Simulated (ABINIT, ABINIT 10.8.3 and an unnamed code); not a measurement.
# In2O3 (R-3c): one GW calculation in two programs

Wanted: a cross-check of GW on In2O3 (R-3c) between programs and kinds of potentials.

Program: ABINIT 10.8.3 and the unnamed code. Level of theory: LDA and many-body steps on it, plane waves. Results are calculated unless marked as measured.

## (1) Set-up

The structure is trigonal, space group R-3c (No. 167). Conventional cell: a = 5.487 Å, b = 5.487 Å, c = 14.510 Å, α = 90.00°, β = 90.00°, γ = 120.00°. Nearest to In lie 6 O at 2.12 to 2.26 Å. O has 4 In at 2.12 to 2.26 Å nearest. Farther neighbours and most contacts between anions are not listed.

The cell and positions come from the Crystallography Open Database and are kept as given unless a step says otherwise. This is not the form that In2O3 usually takes at ambient conditions.

## (2) Empty states on the mesh, 4×4×4 mesh, 249 bands

This step: ABINIT 10.8.3; DFT, LDA, plane waves, norm-conserving pseudopotentials.

The sums over transitions need many empty states on a uniform mesh; this step solves for them.

Contents of run.abi:

```
acell 3*1.0 Angstrom
rprim 
  2.743499999981 1.583960463511 4.836666666700
  -2.743499999981 1.583960463511 4.836666666700
  -0.000000000000 -3.167920927022 4.836666666700
ntypat 2
znucl 49 8
natom 10
typat 1 1 1 1 2 2 2 2 2 2
xred 
  0.357310000000 0.357310000000 0.357310000000
  0.142690000000 0.142690000000 0.142690000000
  0.642690000000 0.642690000000 0.642690000000
  0.857310000000 0.857310000000 0.857310000000
  0.548000000000 0.952000000000 0.250000000000
  0.250000000000 0.548000000000 0.952000000000
  0.952000000000 0.250000000000 0.548000000000
  0.452000000000 0.048000000000 0.750000000000
  0.750000000000 0.452000000000 0.048000000000
  0.048000000000 0.750000000000 0.452000000000
pp_dirpath "pseudos"
pseudos "In.upf, O.upf"
ecut 42
ngkpt 4 4 4
nshiftk 1
shiftk 0 0 0
kptopt 1
chksymbreak 0
iscf -2
irdden 1
istwfk *1
nband 249
nbdbuf 22
tolwfr 1e-09
nstep 60
prtvol 0
indata_prefix "in"
outdata_prefix "out"
tmpdata_prefix "tmp"
```

Started as:

```
> OMP_NUM_THREADS=1 mpirun -n 4 abinit run.abi > log
```

Numbers of over 12 decimals in the logs are rounded to 6 here.

The log of the run:

```text
.Version 10.8.3 of ABINIT. v10.8.2 released Aug 2026.

 Symmetries : space group R-3 c (#167); Bravais hR (rhombohedral)
[... echo of the input left out ...]
== DATASET  1 ==================================================================
-   mpi_nproc: 4, omp_nthreads: 1 (-1 if OMP is not activated)

--- !DatasetInfo
iteration_state: {dtset: 1, }
dimensions: {natom: 10, nkpt: 13, mband: 249, nsppol: 1, nspinor: 1, nspden: 1, mpw: 11092, }
cutoff_energies: {ecut:  42.0, pawecutdg:  -1.0, }
[...]
2.60945    2.62476    2.62932    2.64576    2.65044    2.65292    2.65292    2.69564
   2.69565    2.71580    2.72771    2.72789    2.73036    2.73063    2.73811    2.76480
   2.77547
 prteigrs : prtvol=0 or 1, do not print more k-points.

== END DATASET(S) ==============================================================
================================================================================

 -outvars: echo values of variables after computation  --------
            nband         249
             nkpt          13
          spgroup         167
 [... the other variables as echoed above ...]

 Calculation completed.
```

The job ended after 11 min (4 MPI ranks of Arm Neoverse V1, shared host; peak memory 0.96 GiB).

Numbers from this step:

* gap: 1.199 eV
* k of the valence top: 0.25, 0, 0
* k of the conduction bottom: 0, 0, 0
* least direct gap: 1.246 eV
* k points computed: 13
* lowest point of the top converged band, above the valence top: 63.2921 eV

On this mesh the gap is 1.199 eV.

The density comes from a self-consistent run that is not shown.

## (3) Screening, 4×4×4 mesh, 128 bands, screening to 98 eV

The RPA dielectric matrix is built and inverted for each q.

This step: RPA screening on LDA, plane waves, norm-conserving pseudopotentials.

run.abi, as its differences from that of step 2:

```diff
@@ -28,10 +28,11 @@
 chksymbreak 0
-iscf -2
-irdden 1
 istwfk *1
-nband 249
-nbdbuf 22
-tolwfr 1e-09
-nstep 60
-prtvol 0
+occopt 1
+irdwfk 1
+optdriver 3
+nband 128
+ecuteps 3.6
+inclvkb 2
+awtr 1
+symchi 1
 indata_prefix "in"
```

The log of the run:

```text
.Version 10.8.3 of ABINIT. v10.8.2 released Aug 2026.

 Symmetries : space group R-3 c (#167); Bravais hR (rhombohedral)
[... echo of the input left out ...]
== DATASET  1 ==================================================================
-   mpi_nproc: 4, omp_nthreads: 1 (-1 if OMP is not activated)

--- !DatasetInfo
iteration_state: {dtset: 1, }
dimensions: {natom: 10, nkpt: 13, mband: 128, nsppol: 1, nspinor: 1, nspden: 1, mpw: 11092, }
cutoff_energies: {ecut:  42.0, pawecutdg:  -1.0, }
electrons: {nelect:   1.20000000E+02, charge:   0.00000000E+00, occopt:   1.00000000E+00, tsmear:   1.00000000E-02, }

 SCREENING: Calculation of the susceptibility and dielectric matrices

 Based on a program developped by R.W. Godby, V. Olevano, G. Onida, and L. Reining.
 Incorporated in ABINIT by V. Olevano, G.-M. Rignanese, and M. Torrent.
.Using double precision arithmetic ; gwpc =  8

[... cell and pseudopotentials left out ...]
--------------------------------------------------------------------------------

 ==== K-mesh for the wavefunctions ====
 Number of points in the irreducible wedge :    13
[... list of points left out ...]
 Together with 12 symmetry operations and time-reversal symmetry
 yields    64 points in the full Brillouin Zone.

 ==== Q-mesh for the screening function ====
 Number of points in the irreducible wedge :    13
[... list of points left out ...]
 Together with 12 symmetry operations and time-reversal symmetry
 yields    64 points in the full Brillouin Zone.

 setmesh: FFT mesh size selected  =    48x   48x   48
          total number of points  =       110592

 vcoul_init : cutoff-mode = AUXILIARY_FUNCTION
 q-points for optical limit:   1
     1)      0.000010    0.000020    0.000030

- screening: taking advantage of time-reversal symmetry
- Maximum band index for partially occupied states nbvw = 60
- Remaining bands to be divided among processors   nbcw = 68
- Number of bands treated by each node ~17

 Number of electrons calculated from density =  120.0000; Expected =  120.0000
 average of density, n =  0.141006
 r_s =    1.1919
 omega_plasma =   36.2222 [eV]

 calculating chi0 at frequencies [eV] :
  1    0.000000E+00    0.000000E+00
  2    0.000000E+00    3.622218E+01

--------------------------------------------------------------------------------
  q-point number  1        q = ( 0.000000, 0.000000, 0.000000) [r.l.u.]
--------------------------------------------------------------------------------
[... chi0 elements left out ...]
 For q-point:  0.000010 0.000020 0.000030
  dielectric constant =   5.0559
  dielectric constant without local fields =   5.2396

  Average fulfillment of the sum rule on Im[epsilon] for q-point    1 :     26.86  [%]
[... wings left out ...]
  q-point number  2        q = ( 0.250000, 0.000000, 0.000000) [r.l.u.]
--------------------------------------------------------------------------------
[... chi0 elements left out ...]
  Average fulfillment of the sum rule on Im[epsilon] for q-point    2 :     35.79  [%]

 [... 11 further q-points ...]
```

It took 25 min on 4 MPI ranks; peak memory 8.2 GiB; 1.6 h of CPU time.

This step gave:

| Item | Value |
| --- | --- |
| ε∞ with local fields, on this mesh, along the program's q direction | 5.056 |
| the same without local fields | 5.240 |
| plasma frequency | 36.22 eV |
| plane waves in the screening matrix | 277 |

Local fields lower ε∞ by 4 %.

## (4) ABINIT, norm-conserving, Godby-Needs plasmon pole

The self-energy is evaluated for the states that the input lists, and the levels follow from it, in one-shot runs by the linearised quasiparticle equation.

This step: G0W0 on LDA, plane waves, norm-conserving pseudopotentials.

run.abi, as its differences from that of step 3:

```diff
@@ -31,8 +31,17 @@
 irdwfk 1
-optdriver 3
+optdriver 4
 nband 128
+gwcalctyp 0
+ecutsigx 42
+symsigma 1
+nkptgw 2
+kptgw 
+  0.2500000000 0.0000000000 0.0000000000
+  0.0000000000 0.0000000000 0.0000000000
+bdgw 
+  59 62
+  59 62
 ecuteps 3.6
-inclvkb 2
-awtr 1
-symchi 1
+irdscr 1
+ppmodel 1
 indata_prefix "in"
```

The log of the run:

```text
.Version 10.8.3 of ABINIT. v10.8.2 released Aug 2026.

 Symmetries : space group R-3 c (#167); Bravais hR (rhombohedral)
[... echo of the input left out ...]
== DATASET  1 ==================================================================
-   mpi_nproc: 4, omp_nthreads: 1 (-1 if OMP is not activated)

--- !DatasetInfo
iteration_state: {dtset: 1, }
dimensions: {natom: 10, nkpt: 13, mband: 128, nsppol: 1, nspinor: 1, nspden: 1, mpw: 11092, }
cutoff_energies: {ecut:  42.0, pawecutdg:  -1.0, }
electrons: {nelect:   1.20000000E+02, charge:   0.00000000E+00, occopt:   1.00000000E+00, tsmear:   1.00000000E-02, }

 SIGMA: Calculation of the GW corrections

 Based on a program developped by R.W. Godby, V. Olevano, G. Onida, and L. Reining.
 Incorporated in ABINIT by V. Olevano, G.-M. Rignanese, and M. Torrent.
.Using double precision arithmetic ; gwpc =  8

[... cell and pseudopotentials left out ...]
--------------------------------------------------------------------------------

 ==== K-mesh for the wavefunctions ====
 Number of points in the irreducible wedge :    13
[... list of points left out ...]
 Together with 12 symmetry operations and time-reversal symmetry
 yields    64 points in the full Brillouin Zone.

 ==== Q-mesh for screening function ====
 Number of points in the irreducible wedge :    13
[... list of points left out ...]
 Together with 12 symmetry operations and time-reversal symmetry
 yields    64 points in the full Brillouin Zone.

 vcoul_init : cutoff-mode = AUXILIARY_FUNCTION
 q-points for optical limit:   1
     1)      0.000010    0.000020    0.000030
 setmesh: FFT mesh size selected  =    64x   64x   64
          total number of points  =       262144

 Number of electrons calculated from density =  120.0000; Expected =  120.0000
 average of density, n =  0.141006
 r_s =    1.1919
 omega_plasma =   36.2222 [eV]

 === KS Band Gaps ===
  >>>> For spin  1
   Minimum direct gap =   1.2462 [eV], located at k-point      :   0.0000  0.0000  0.0000
   Fundamental gap    =   1.1993 [eV], Top of valence bands at :   0.2500  0.0000  0.0000
                                       Bottom of conduction at :   0.0000  0.0000  0.0000
 SIGMA fundamental parameters:
 PLASMON POLE MODEL  1
 number of plane-waves for SigmaX                11031
 number of plane-waves for SigmaC and W            277
 number of plane-waves for wavefunctions         11031
 number of bands                                   128
 number of independent spin polarizations            1
 number of spinorial components                      1
 number of k-points in IBZ                          13
 number of q-points in IBZ                          13
 number of symmetry operations                      12
 number of k-points in BZ                           64
 number of q-points in BZ                           64
 number of frequencies for dSigma/dE                 9
 frequency step for dSigma/dE [eV]                0.25
 number of omega for Sigma on real axis              0
 max omega for Sigma on real axis  [eV]           0.00
 zcut for avoiding poles [eV]                     0.10

 EPSILON^-1 parameters (SCR file):
 dimension of the eps^-1 matrix on file            277
 dimension of the eps^-1 matrix used               277
 number of plane-waves for wavefunctions         11031
 number of bands                                   128
 number of q-points in IBZ                          13
 number of frequencies                               2
 number of real frequencies                          1
 number of imag frequencies                          1

 matrix elements of self-energy operator (all in [eV])

 Perturbative Calculation

--- !SelfEnergy_ee
iteration_state: {dtset: 1, }
kpoint     : [   0.250,    0.000,    0.000, ]
spin       : 1
KS_gap     :    2.787
QP_gap     :    4.380
Delta_QP_KS:    1.593
data: !SigmaeeData |
     Band     E0 <VxcDFT>   SigX SigC(E0)      Z dSigC/dE  Sig(E)    E-E0       E
       59   4.998 -20.100 -25.451   5.169   0.781  -0.281 -20.242  -0.142   4.856
       60   5.164 -20.301 -25.627   5.165   0.781  -0.281 -20.427  -0.126   5.038
       61   7.951 -16.821 -13.220  -1.821   0.824  -0.213 -15.354   1.467   9.418
       62  10.984 -16.835 -11.233  -2.929   0.830  -0.205 -14.617   2.218  13.202

--- !SelfEnergy_ee
iteration_state: {dtset: 1, }
kpoint     : [   0.000,    0.000,    0.000, ]
spin       : 1
KS_gap     :    1.246
QP_gap     :    2.701
Delta_QP_KS:    1.454
data: !SigmaeeData |
     Band     E0 <VxcDFT>   SigX SigC(E0)      Z dSigC/dE  Sig(E)    E-E0       E
       59   5.117 -20.966 -26.027   4.927   0.786  -0.273 -21.071  -0.105   5.012
       60   5.117 -20.966 -26.027   4.927   0.786  -0.273 -21.071  -0.105   5.012
       61   6.363 -15.066 -11.194  -2.267   0.841  -0.189 -13.716   1.349   7.712
       62  10.594 -13.715  -8.361  -3.263   0.841  -0.190 -11.957   1.758  12.351

== END DATASET(S) ==============================================================
================================================================================

 -outvars: echo values of variables after computation  --------
           etotal      0.0000000000E+00
            nband         128
             nkpt          13
          spgroup         167
 [... the other variables as echoed above ...]

 Calculation completed.
```

Elapsed: 54 s, on 4 MPI ranks; peak memory 4.5 GiB; 3.6 min of CPU time.

Numbers from this step:

```yaml
g0w0_gap_on_the_points_computed: 2.674 eV
starting_gap_on_the_mesh: 1.199 eV
k_of_the_valence_top: 0.25, 0, 0
k_of_the_conduction_bottom: 0, 0, 0
z_at_the_valence_top: 0.781
z_at_the_conduction_bottom: 0.841
least_direct_g0w0_gap_on_the_computed_points: 2.7 eV
```

The gap on the mesh goes from 1.20 eV to 2.67 eV, a correction of +1.47 eV.

(Continued in part 2 of 2.)

[Paths, hosts, dates, memory and timing lines, banners, echoed tables and standing remarks are left out of the program output.]

[Logs are printed without paths, hosts, clocks, repeated set-up lines and the standing remarks that a program may print on its own settings, such as how far it seeks lower states.]

[Runs of the session that timed out or met a known fault of the program may be left out.]

[Hosts, paths, dates, database ids (printed as entryN), source tags and the programs' standing remarks are cut or masked in the printed files.]

[G0W0 gaps are taken among the corrected bands and points alone; a level outside them can change the order at an edge.]

[Where the unnamed code stands beside ABINIT at settings called matched, ABINIT's density can come from a denser mesh and the files from another edition; pairs whose starting gaps differed by over 0.03 eV were left out, so agreement reads better than it is.]
